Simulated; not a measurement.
# Sc (P6_3/mmc): Migdal–Eliashberg transition temperature

Aim: the phonon-mediated transition temperature of Sc (P6_3/mmc) at ambient pressure, over a range of μ*. The cell shown first is a relaxed one, from steps not shown here.

Method: DFT PBE, scalar-relativistic, plane waves, PAW.

## Step 1: The cell after earlier relaxation steps

The structure is hexagonal, space group P6_3/mmc (No. 194). The conventional cell has a = 3.319 Å, b = 3.319 Å, c = 5.161 Å, α = 90.00°, β = 90.00°, γ = 120.00°. Nearest to Sc lie 12 Sc at 3.21 to 3.32 Å.

## Step 2: Coupling and resistivity: q 3×3×2, k 9×9×4, scattering 12×12×8

The run that gives the couplings also evaluates McMillan's and Allen and Dynes's formulas and, where asked, the Eliashberg equations, over a range of μ*.

Input file input.yaml:

```yaml
crystal:
  lattice:
    - [3.3192864462, 0.0, 0.0]
    - [-1.6596432231, 2.8745863848, 0.0]
    - [0.0, 0.0, 5.1607353771]
  atoms:
    - { symbol: Sc, position: [0.3333333333, 0.6666666667, 0.25] }
    - { symbol: Sc, position: [0.6666666667, 0.3333333333, 0.75] }
kpoints:
  mp_grid: { grid: [9, 9, 4] }
hamiltonian:
  xc: pbe
scf:
  occupations: { method: methfessel_paxton, width: 0.2 }
output:
  eigenvalues: true
phonons:
  method: dfpt
  qmesh: [3, 3, 2]
  temperatures: { t_max: 1000, t_step: 50 }
  qpath:
    path:
      - [[0.0, 0.0, 0.0], [0.5, 0.0, 0.0], [0.33333333, 0.33333333, 0.0], [0.0, 0.0, 0.0], [0.0, 0.0, 0.5], [0.5, 0.0, 0.5], [0.33333333, 0.33333333, 0.5], [0.0, 0.0, 0.5]]
      - [[0.5, 0.0, 0.5], [0.5, 0.0, 0.0]]
      - [[0.33333333, 0.33333333, 0.5], [0.33333333, 0.33333333, 0.0]]
    npoints: 10
  electrical_resistivity:
    mesh: [12, 12, 8]
    temperatures: [20.0, 50.0, 80.0, 100.0, 150.0, 200.0, 273.0, 300.0, 400.0, 500.0, 600.0, 800.0]
  superconductivity: { mesh: [12, 12, 8] }
```

Launch:

```bash
$ dft run input.yaml --threads 4 --pin off --max-ram 10240MiB --backend cpu --events-out ev --progress --plain --runs-dir out
```

Numbers of over 12 decimals in the logs are rounded to 6 here.

What it wrote:

```text
Engine: dft, aarch64-unknown-linux-gnu
Pseudopotentials: kind: paw
Pseudopotential: Sc, paw, valence charge 11, recommended cutoff 420 eV (normal), Sc.paw
Functional definition: PBE
  parameter kappa = 0.804
  parameter beta = 0.066725
  exchange = pbe_x(kappa = kappa, mu = beta*pi^2/3)
  correlation = pbe_c(beta = beta)
Crystal: 2 atoms, lattice volume = 49.242 Å³
Basis set: ecut = 420 eV, 965 PW (Γ), exchange–correlation on 48×48×72 points (8 copies of the dense FFT grid, shifted against one another)
Bands: 15, of which v1, the nominal top of the filled ones, is band 11 counted from 1 (10 counted from 0)
Symmetry: 24 space group operations
k-points: 36 of 324
Non-local potential: Sc, projectors of the file, l = 0: 3, l = 1: 2, l = 2: 3, l = 3: 1
PAW form: soft (Blöchl's): semilocal exchange-correlation on the pseudo side does not see the compensation charge
PAW one-centre angular grid: Sc, 590 points (default); XC on 64 Gauss nodes
Initial density: superposition of atomic densities (neutral atoms: chi_scale 0, normalization atom), corrected by the library's trained network
Initial wavefunctions: pseudopotential atomic-orbital guess
Functional: x = pbe(κ = 0.804, μ = 0.219515), c = pbe(β = 0.066725)
SCF iter   1: F=—  HF=-4271.629181 eV  |F-HF|=—  |Δ(HF+E_count)|=         —  Δρ=2.40e-3  dr2=2.43e-3  ethr=1.77e-3  ⟨swp⟩=3.1  Hψ=1987  notcnv=0
preconditioner: auto → none  [metal: Δε(μ)=0.052 eV  Ē_g=2.518 eV  σ=0.200 eV  W_gap=0.21  n_scr=8 (ndim 8)  ℏωp=13.0 eV  f_vac=0.000  D(μ)=3.28/eV (n_scr^D=34)  sad-step TF]
SCF iter   2: F=—  HF=-4271.628277 eV  |F-HF|=—  |Δ(HF+E_count)|=   9.04e-4  S|Δr|=    0.00e0  Δρ=1.39e-3  dr2=9.47e-4  ethr=1.10e-5  ⟨swp⟩=1.0  Hψ=833  notcnv=0
SCF iter   3: F=—  HF=-4271.628241 eV  |F-HF|=—  |Δ(HF+E_count)|=   3.60e-5  S|Δr|=    0.00e0  Δρ=1.26e-4  dr2=7.34e-6  ethr=4.31e-6  ⟨swp⟩=2.0  Hψ=654  notcnv=0
SCF iter   4: F=—  HF=-4271.628239 eV  |F-HF|=—  |Δ(HF+E_count)|=   1.94e-6  S|Δr|=    0.00e0  Δρ=3.13e-5  dr2=4.53e-7  ethr=3.34e-8  ⟨swp⟩=2.5  Hψ=926  notcnv=0
SCF iter   5: F=—  HF=-4271.628242 eV  |F-HF|=—  |Δ(HF+E_count)|=   2.34e-6  S|Δr|=    0.00e0  Δρ=6.28e-6  dr2=1.26e-8  ethr=2.06e-9  ⟨swp⟩=2.1  Hψ=938  notcnv=0
SCF iter   6: F=—  HF=-4271.628242 eV  |F-HF|=—  |Δ(HF+E_count)|=  1.10e-10  S|Δr|=    0.00e0  Δρ=8.58e-7  dr2=1.72e-10  ethr=5.75e-11  ⟨swp⟩=2.7  Hψ=972  notcnv=0
SCF iter   7: F=-4271.628242 eV  HF=-4271.628242 eV  |F-HF|=9.09e-13  |Δ(HF+E_count)|=  1.50e-10  S|Δr|=    0.00e0  Δρ=6.92e-8  dr2=9.20e-13  ethr=1.00e-12  ⟨swp⟩=5.0  Hψ=2002  notcnv=0
SCF 1 converged in 7 iterations: F = -4271.628242 eV  dr2 = 9.20e-13
  greatest PAW one-centre occupation: 0.998 electrons in one spin orbital (limit 2), on the Sc atom at site 1 (counted from 0), in its partial waves of l = 0
NSCF: frozen V_eff on 36 k-points
NSCF: frozen V_eff on 75 k-points
DFPT response loops at q = (0, 0, 0) (fractional): preconditioner auto → Kerker (q_TF=auto, 2.385 Å⁻¹) (partly filled bands, converged f_vac=0.000); β = 1.00, the filter's whole step (`scf.mixing.beta` (0.50) is not read by the response loops under this deck's `scf.mixing.preconditioner`; to damp them name `kerker` or `kerker_dos`, under which they read `scf.mixing.beta`, and type it under 1.00, their step now; both keys bind the ground state too); Broyden in place of MSR1
NSCF: frozen V_eff on 150 k-points
DFPT response loops at q = (0, 0, -0.5) (fractional): mixed as the last ones told, above
NSCF: frozen V_eff on 270 k-points
DFPT response loops at q = (0, 0.333333, 0) (fractional): mixed as the last ones told, above
NSCF: frozen V_eff on 270 k-points
DFPT response loops at q = (0, 0.333333, -0.5) (fractional): mixed as the last ones told, above
NSCF: frozen V_eff on 270 k-points
DFPT response loops at q = (0.333333, 0.333333, 0) (fractional): mixed as the last ones told, above
NSCF: frozen V_eff on 270 k-points
DFPT response loops at q = (0.333333, 0.333333, -0.5) (fractional): mixed as the last ones told, above
SCF iter   1: F=—  HF=-4271.629181 eV  |F-HF|=—  |Δ(HF+E_count)|=         —  Δρ=2.40e-3  dr2=2.43e-3  ethr=1.77e-3  ⟨swp⟩=3.1  Hψ=1987  notcnv=0
SCF iter   2: F=—  HF=-4271.628277 eV  |F-HF|=—  |Δ(HF+E_count)|=   9.04e-4  S|Δr|=    0.00e0  Δρ=1.39e-3  dr2=9.47e-4  ethr=1.10e-5  ⟨swp⟩=1.0  Hψ=833  notcnv=0
SCF iter   3: F=—  HF=-4271.628241 eV  |F-HF|=—  |Δ(HF+E_count)|=   3.60e-5  S|Δr|=    0.00e0  Δρ=1.26e-4  dr2=7.34e-6  ethr=4.31e-6  ⟨swp⟩=2.0  Hψ=654  notcnv=0
SCF iter   4: F=—  HF=-4271.628239 eV  |F-HF|=—  |Δ(HF+E_count)|=   1.94e-6  S|Δr|=    0.00e0  Δρ=3.13e-5  dr2=4.53e-7  ethr=3.34e-8  ⟨swp⟩=2.5  Hψ=926  notcnv=0
SCF iter   5: F=—  HF=-4271.628242 eV  |F-HF|=—  |Δ(HF+E_count)|=   2.34e-6  S|Δr|=    0.00e0  Δρ=6.28e-6  dr2=1.26e-8  ethr=2.06e-9  ⟨swp⟩=2.1  Hψ=938  notcnv=0
SCF iter   6: F=—  HF=-4271.628242 eV  |F-HF|=—  |Δ(HF+E_count)|=  1.10e-10  S|Δr|=    0.00e0  Δρ=8.58e-7  dr2=1.72e-10  ethr=5.75e-11  ⟨swp⟩=2.7  Hψ=972  notcnv=0
SCF iter   7: F=-4271.628242 eV  HF=-4271.628242 eV  |F-HF|=0.00e0  |Δ(HF+E_count)|=  1.50e-10  S|Δr|=    0.00e0  Δρ=6.96e-8  dr2=9.56e-13  ethr=1.00e-12  ⟨swp⟩=2.1  Hψ=1083  notcnv=0
SCF 2 converged in 7 iterations: F = -4271.628242 eV  dr2 = 9.56e-13
NSCF: frozen V_eff on 36 k-points
NSCF: frozen V_eff on 36 k-points
[...]
SCF converged after 7 iterations
Stability not checked: this state was not tested for a lower state beside it, because cold or Methfessel-Paxton smearing, or corrected tetrahedra, fill the levels in a way that the test cannot read (fill_not_monotonic; see scf.lower_state_search)
Free energy (F): -4271.628242 eV
Harris-Foulkes:  -4271.628242 eV  (|F-HF|=9.09e-13)
Internal energy: -4271.633634 eV  (E = F + TS)
E sigma→0 (E₀):  -4271.629590 eV
Entropy (-TS):   0.005392 eV (2.696 meV/atom)
Fermi energy:    9.261590 eV
--- Per-component energies (eV) ---
  E_band       = -337.219097
  E_kinetic    = 520.581618
  E_local      = -1686.202131  (includes V_loc(G=0)·N_el)
  E_nonlocal   = 166.441437
  E_hartree    = 575.762335
  E_xc         = -208.080271
  E_vxc        = -257.516807  (∫ρ·V_xc dr)
  E_paw        = -1910.940317  (= ΣΔE_a)
  E_vpaw       = -232.047914  (= ΣTr[D̂ρ^β])
  E_aug_tail   = 0.000020  (compensation charges beyond the density's cutoff)
  E_ewald      = -1729.196324
  E_smearing   = 0.005392  (= −TS)
  E_closure    = -0.000000  (closes the sum)
  Σ components = -4271.628242   (vs F -4271.628242, Δ=0.00e0)
--- Band table (eV; the first three rows and the last of 36) ---
  k-point 0: bands = [... 7 lower, -18.5269, 4.1443, 7.6392, 9.8940, 10.8570, 10.8570, 11.1338, 11.3093]
  k-point 1: bands = [... 7 lower, -18.5754, 4.5618, 7.0446, 9.8419, 10.7226, 10.7226, 10.8614, 11.0832]
  k-point 2: bands = [... 7 lower, -18.5993, 5.6898, 5.6898, 10.2551, 10.2551, 10.7704, 10.7704, 10.7704]
  k-point 35: bands = [... 7 lower, -18.6037, 8.8596, 8.8596, 9.1406, 9.1406, 9.5294, 9.5294, 11.6634]
--- Phonons (Γ-DFPT): 2 representative perturbations + reference (Σ response iterations 8) ---
  ASR residual: 2.669e-5 → 0.000e0 eV/Å²; symmetrization residual: 9.782e-12 eV/Å²
  ASR residual per site (eV/Å²): 2.67e-5 2.67e-5
  Γ frequencies (cm⁻¹): 0.00 0.00 0.00 143.46 143.46 231.00
--- Phonons (arbitrary-q DFPT): 6 irreducible q on the 3×3×2 mesh ---
  q = [0.0000, 0.0000, 0.0000] (star 1, of the zone-centre solve; hermiticity 1.07e-14, symmetrization 2.22e-12): -0.00 0.00 0.00 143.46 143.46 231.00
  q = [0.0000, 0.0000, -0.5000] (star 1, 2 solved perturbations in 111 linear systems a pass and spin channel, the states on 75 of 324 k-point pairs; hermiticity 4.15e-12, symmetrization 7.54e-9): 98.28 98.28 98.28 98.28 160.58 160.58
  q = [0.0000, 0.3333, 0.0000] (star 6, 3 solved perturbations on 135 of 324 k-point pairs; hermiticity 5.38e-8, symmetrization 7.56e-14): 107.79 112.71 178.32 191.57 202.35 223.28
  q = [0.0000, 0.3333, -0.5000] (star 6, 3 solved perturbations on 135 of 324 k-point pairs; hermiticity 1.44e-8, symmetrization 3.81e-9): 132.57 132.57 146.52 146.52 194.37 194.37
  q = [0.3333, 0.3333, 0.0000] (star 2, 2 solved perturbations in 192 linear systems a pass and spin channel, the states on 135 of 324 k-point pairs; hermiticity 3.66e-10, symmetrization 3.27e-10): 176.28 176.28 179.78 179.78 204.46 212.45
  q = [0.3333, 0.3333, -0.5000] (star 2, 2 solved perturbations in 192 linear systems a pass and spin channel, the states on 135 of 324 k-point pairs; hermiticity 2.39e-8, symmetrization 7.10e-10): 110.93 110.93 190.02 190.02 196.91 196.91
  sum rule: each row above includes the acoustic sum rule's correction from the zone centre's row sums; it moved no ω² by more than (0.40 cm⁻¹)²
  mesh force constants: q→R imaginary residual 0.00e0; ASR residual 2.669e-5 → 0.000e0 eV/Å²; symmetrization residual 4.441e-15 eV/Å²
  interpolated dispersion: 93 rows × 6 modes
  density of states and harmonic sums: on the 21×21×12 q-mesh, interpolated from the force constants of a 3×3×2 supercell (no non-analytic term)
  largest difference from the sums on the solved wave vectors: F 3.68e-2 eV, S 5.12e-5 and C_V 1.43e-5 eV/K
  zero-point energy: 0.059934 eV/cell   skipped modes (ω ≤ 0): 3   left out of the sums: 9.45e-5 of the cell's modes: C_V's classical limit lies that fraction below 3 k_B per atom; for a crystal, a wire or a layer, F and S can be off by more, and a phonons.interpolated_qmesh denser along its periods is the remedy for the sampling
--- Electrical resistivity: potentials and phonons of a 3×3×2 supercell ---
  scattering by harmonic phonons alone, with no dipole-dipole term; scattering by other electrons, impurities, surfaces and spin disorder is left out, and so is spin–orbit coupling
  the resistivity is that of a variational response, whose dependence on the energy is improved iteratively
  at the Fermi level of each mesh (of a tensor a third of its trace):
           mesh   spin    states/(eV spin)  plasma energy (eV)         λ      λ_tr    ħω_log (meV)
        12×12×8                     1.9841              3.6985    0.4813    0.5545          17.291
          6×6×4                     1.6369              3.1124    0.4006    0.4907          17.663
  resistivity on the deck's mesh, µΩ·cm:
     T (K)       trace/3  mesh converged            xx            yy            zz    lowest order   relaxation time
     20.00     2.6116e-2              no     3.2776e-2     3.2776e-2     1.2797e-2       5.2043e-2         4.0410e-2
     50.00      1.9754e0              no      2.4802e0      2.4802e0     9.6570e-1        2.9404e0          2.0486e0
     80.00      7.7611e0              no      9.7866e0      9.7866e0      3.7100e0        9.2681e0          7.3905e0
    100.00      1.2473e1              no      1.5770e1      1.5770e1      5.8798e0        1.3973e1          1.1606e1
    150.00      2.4198e1              no      3.0668e1      3.0668e1      1.1258e1        2.5695e1          2.2099e1
    200.00      3.5298e1              no      4.4740e1      4.4740e1      1.6413e1        3.7085e1          3.2106e1
    273.00      5.0885e1              no      6.4431e1      6.4431e1      2.3791e1        5.3402e1          4.6221e1
    300.00      5.6552e1              no      7.1569e1      7.1569e1      2.6518e1        5.9395e1          5.1361e1
    400.00      7.7281e1              no      9.7568e1      9.7568e1      3.6708e1        8.1509e1          7.0158e1
    500.00      9.7679e1              no      1.2297e2      1.2297e2      4.7101e1        1.0350e2          8.8617e1
    600.00      1.1776e2              no      1.4778e2      1.4778e2      5.7714e1        1.2534e2          1.0671e2
    800.00      1.5695e2              no      1.9563e2      1.9563e2      7.9591e1        1.6850e2          1.4173e2
  mean free path at 20 K (of a tensor a third of its trace): 5187 nm by what each carries, 4396 by the Fermi surface alone
  mean free path at 50 K (of a tensor a third of its trace): 72.6 nm by what each carries, 58.1 by the Fermi surface alone
  mean free path at 80 K (of a tensor a third of its trace): 17.3 nm by what each carries, 14.9 by the Fermi surface alone
  mean free path at 100 K (of a tensor a third of its trace): 10.4 nm by what each carries, 9.27 by the Fermi surface alone
  mean free path at 150 K (of a tensor a third of its trace): 5.13 nm by what each carries, 4.79 by the Fermi surface alone
  mean free path at 200 K (of a tensor a third of its trace): 3.47 nm by what each carries, 3.29 by the Fermi surface alone
  mean free path at 273 K (of a tensor a third of its trace): 2.40 nm by what each carries, 2.28 by the Fermi surface alone
  mean free path at 300 K (of a tensor a third of its trace): 2.16 nm by what each carries, 2.05 by the Fermi surface alone
  mean free path at 400 K (of a tensor a third of its trace): 1.58 nm by what each carries, 1.49 by the Fermi surface alone
  mean free path at 500 K (of a tensor a third of its trace): 1.26 nm by what each carries, 1.18 by the Fermi surface alone
  mean free path at 600 K (of a tensor a third of its trace): 1.05 nm by what each carries, 0.975 by the Fermi surface alone
  Hall coefficient in a weak field at 600 K (a third of the trace): -4.253e-11 m³/C (as a tensor it moves by 29.9 % between the two finest meshes); by each state's relaxation time: -4.863e-11 m³/C; by a constant relaxation time: -2.516e-11 m³/C
  mean free path at 800 K (of a tensor a third of its trace): 0.810 nm by what each carries, 0.727 by the Fermi surface alone
  Hall coefficient in a weak field at 800 K (a third of the trace): -4.926e-11 m³/C (as a tensor it moves by 20.6 % between the two finest meshes); by each state's relaxation time: -5.273e-11 m³/C; by a constant relaxation time: -2.347e-11 m³/C
  the resistivity times a path that all electrons share, by the Fermi surface of the deck's mesh alone (a third of the trace): 1.164e-15 Ω·m²
  not converged in the mesh (λ; λ_tr; the resistivity at 20 K by 26.14 %; the resistivity at 50 K by 45.68 %; the resistivity at 80 K by 49.53 %; the resistivity at 100 K by 49.79 %; the resistivity at 150 K by 48.61 %; the resistivity at 200 K by 47.03 %; the resistivity at 273 K by 44.72 %; the resistivity at 300 K by 43.88 %; the resistivity at 400 K by 40.95 %; the resistivity at 500 K by 38.28 %; the resistivity [...]
  vibrations of 18 cells: unjudged by the run; compare a larger repeat
  the changes of the potential over all sites missed a rigid shift's by 0.00 % (the site terms' by 0.02 %)
  at the force constants' own smearing the fine mesh and the k-points of their solves give squared frequencies that differ by 14.1 % of the larger at the most, at (0, 0, 0)
--- Superconductivity: potentials and phonons of a 3×3×2 supercell ---
           mesh         λ    ħω_log (meV)  μ* declared at (meV)
        12×12×8    0.4813          17.291               18.689
          6×6×4    0.4006          17.663               19.010
  λ by the species' shares of the modes' patterns: Sc 0.4813
  with the Fermi level up to 28.4 meV (the hardest mode) off, states and modes as they are: density of states 1.9567 to 2.0673 /eV of one spin and cell, λ 0.4667 to 0.5049
  transition temperature on the deck's mesh (K), isotropic and anisotropic, restricted to the Fermi surface (FSR) and over the full bandwidth (FBW), and the last with the density of states resolved in a narrower window:
        μ*   McMillan   Allen–Dynes      iso. FSR      iso. FBW    aniso. FSR    aniso. FBW  narrow window
      0.08      2.821         2.881         2.721         2.721         2.970         2.961          2.968
      0.10      2.087         2.127         1.960         1.959         2.192         2.185          2.190
      0.12      1.471         1.497         1.345         1.347         1.556         1.553          1.554
      0.13      1.208         1.229         1.090         1.093         1.289         1.288          1.288
      0.14      0.976         0.992         0.870         0.874         1.054         1.056          1.054
      0.16      0.599         0.608         0.522         0.528         0.676         0.681          0.677
      0.20      0.160         0.162         0.137         0.143         0.227         0.233          0.228
  isotope coefficients −∂ln Tc/∂ln M under μ* = 0.13, the force constants as they are, of the isotropic transitions restricted to the Fermi surface and over the full bandwidth: Sc 0.316 and 0.316
  gaps at the Fermi level over the full bandwidth under μ* = 0.1, 0.546 K: 0.210 to 0.492 meV
  gaps at the Fermi level over the full bandwidth under μ* = 0.13, 0.322 K: 0.112 to 0.303 meV
  gaps at the Fermi level over the full bandwidth under μ* = 0.16, 0.170 K: 0.051 to 0.169 meV
  not converged in the mesh (λ, the transition temperature): between neighbouring meshes, the two finest first, λ moves by 16.75 % and the anisotropic transition temperature over the full bandwidth at μ* = 0.13 by 60.35 %; converged means that the two finest part by at most 2.00 % and 5.00 %
  vibrations of 18 cells: unjudged by the run; compare a larger repeat
  the changes of the potential over all sites missed a rigid shift's by 0.00 % (the site terms' by 0.02 %)
  at the force constants' own smearing the fine mesh and the k-points of their solves give squared frequencies that differ by 14.1 % of the larger at the most, at (0, 0, 0)
```

Run time: 1.8 min. Hardware: 4 threads of Arm Neoverse V2, shared host; peak memory 2.2 GiB.

In the SCF lines HF is the Harris–Foulkes energy and dr2 the Hartree energy of the density residual, in eV; the loop may stop once dr2 is under the threshold and the program's other checks hold. Hψ counts applications of the Hamiltonian.

Numbers from this step:

```
volume per atom                                                                : 24.62 Å³
metallic on mesh                                                               : yes
gap on the k-mesh                                                              : 0 eV
zero point energy                                                              : 0.05993 eV/cell
share of imaginary modes in the plain interpolation between solved wavevectors : 0
highest frequency, solved or plainly interpolated                              : 231 cm⁻¹
Debye temperature (second moment)                                              : 309 K
resistivity at 300 K                                                           : 56.55 μΩ cm, mean of the axes
coupling constant λ                                                            : 0.4813
density of states at the Fermi level                                           : 1.984 states/eV a spin and cell
log mean phonon energy ħω_log                                                  : 17.29 meV
transport coupling constant λ_tr                                               : 0.557, 0.557, 0.5496 (xx, yy, zz)
Drude plasma energy                                                            : 2.961, 2.961, 4.848 eV (xx, yy, zz)
resistivity times mean free path                                               : 14.81, 14.81, 5.312 × 10⁻¹⁶ Ω m² (xx, yy, zz)
second-moment phonon energy ħω₂                                                : 18.69 meV
coupling λ by branch                                                           : 0.127, 0.0959, 0.0716, 0.071, 0.0673, 0.0482 (branches by rank of frequency)
```

Transition temperatures:

```csv
μ*,McMillan Tc (K),Allen–Dynes Tc (K),isotropic Fermi-surface Tc (K),isotropic full bandwidth Tc (K),anisotropic Fermi-surface Tc (K),anisotropic full bandwidth Tc (K),anisotropic narrow window Tc (K)
0.08,2.82,2.88,2.72,2.72,2.97,2.96,2.97
0.1,2.09,2.13,1.96,1.96,2.19,2.19,2.19
0.12,1.47,1.5,1.34,1.35,1.56,1.55,1.55
0.13,1.21,1.23,1.09,1.09,1.29,1.29,1.29
0.14,0.976,0.992,0.87,0.874,1.05,1.06,1.05
0.16,0.599,0.608,0.522,0.528,0.676,0.681,0.677
0.2,0.16,0.162,0.137,0.143,0.227,0.233,0.228
```

(Part 1 of 2 ends here.)

[Logs are printed without paths, hosts, clocks, repeated set-up lines and the standing remarks that a program may print on its own settings, such as how far it seeks lower states.]

[Hosts, paths, dates, database ids (printed as entryN), source tags and the programs' standing remarks are cut or masked in the printed files.]
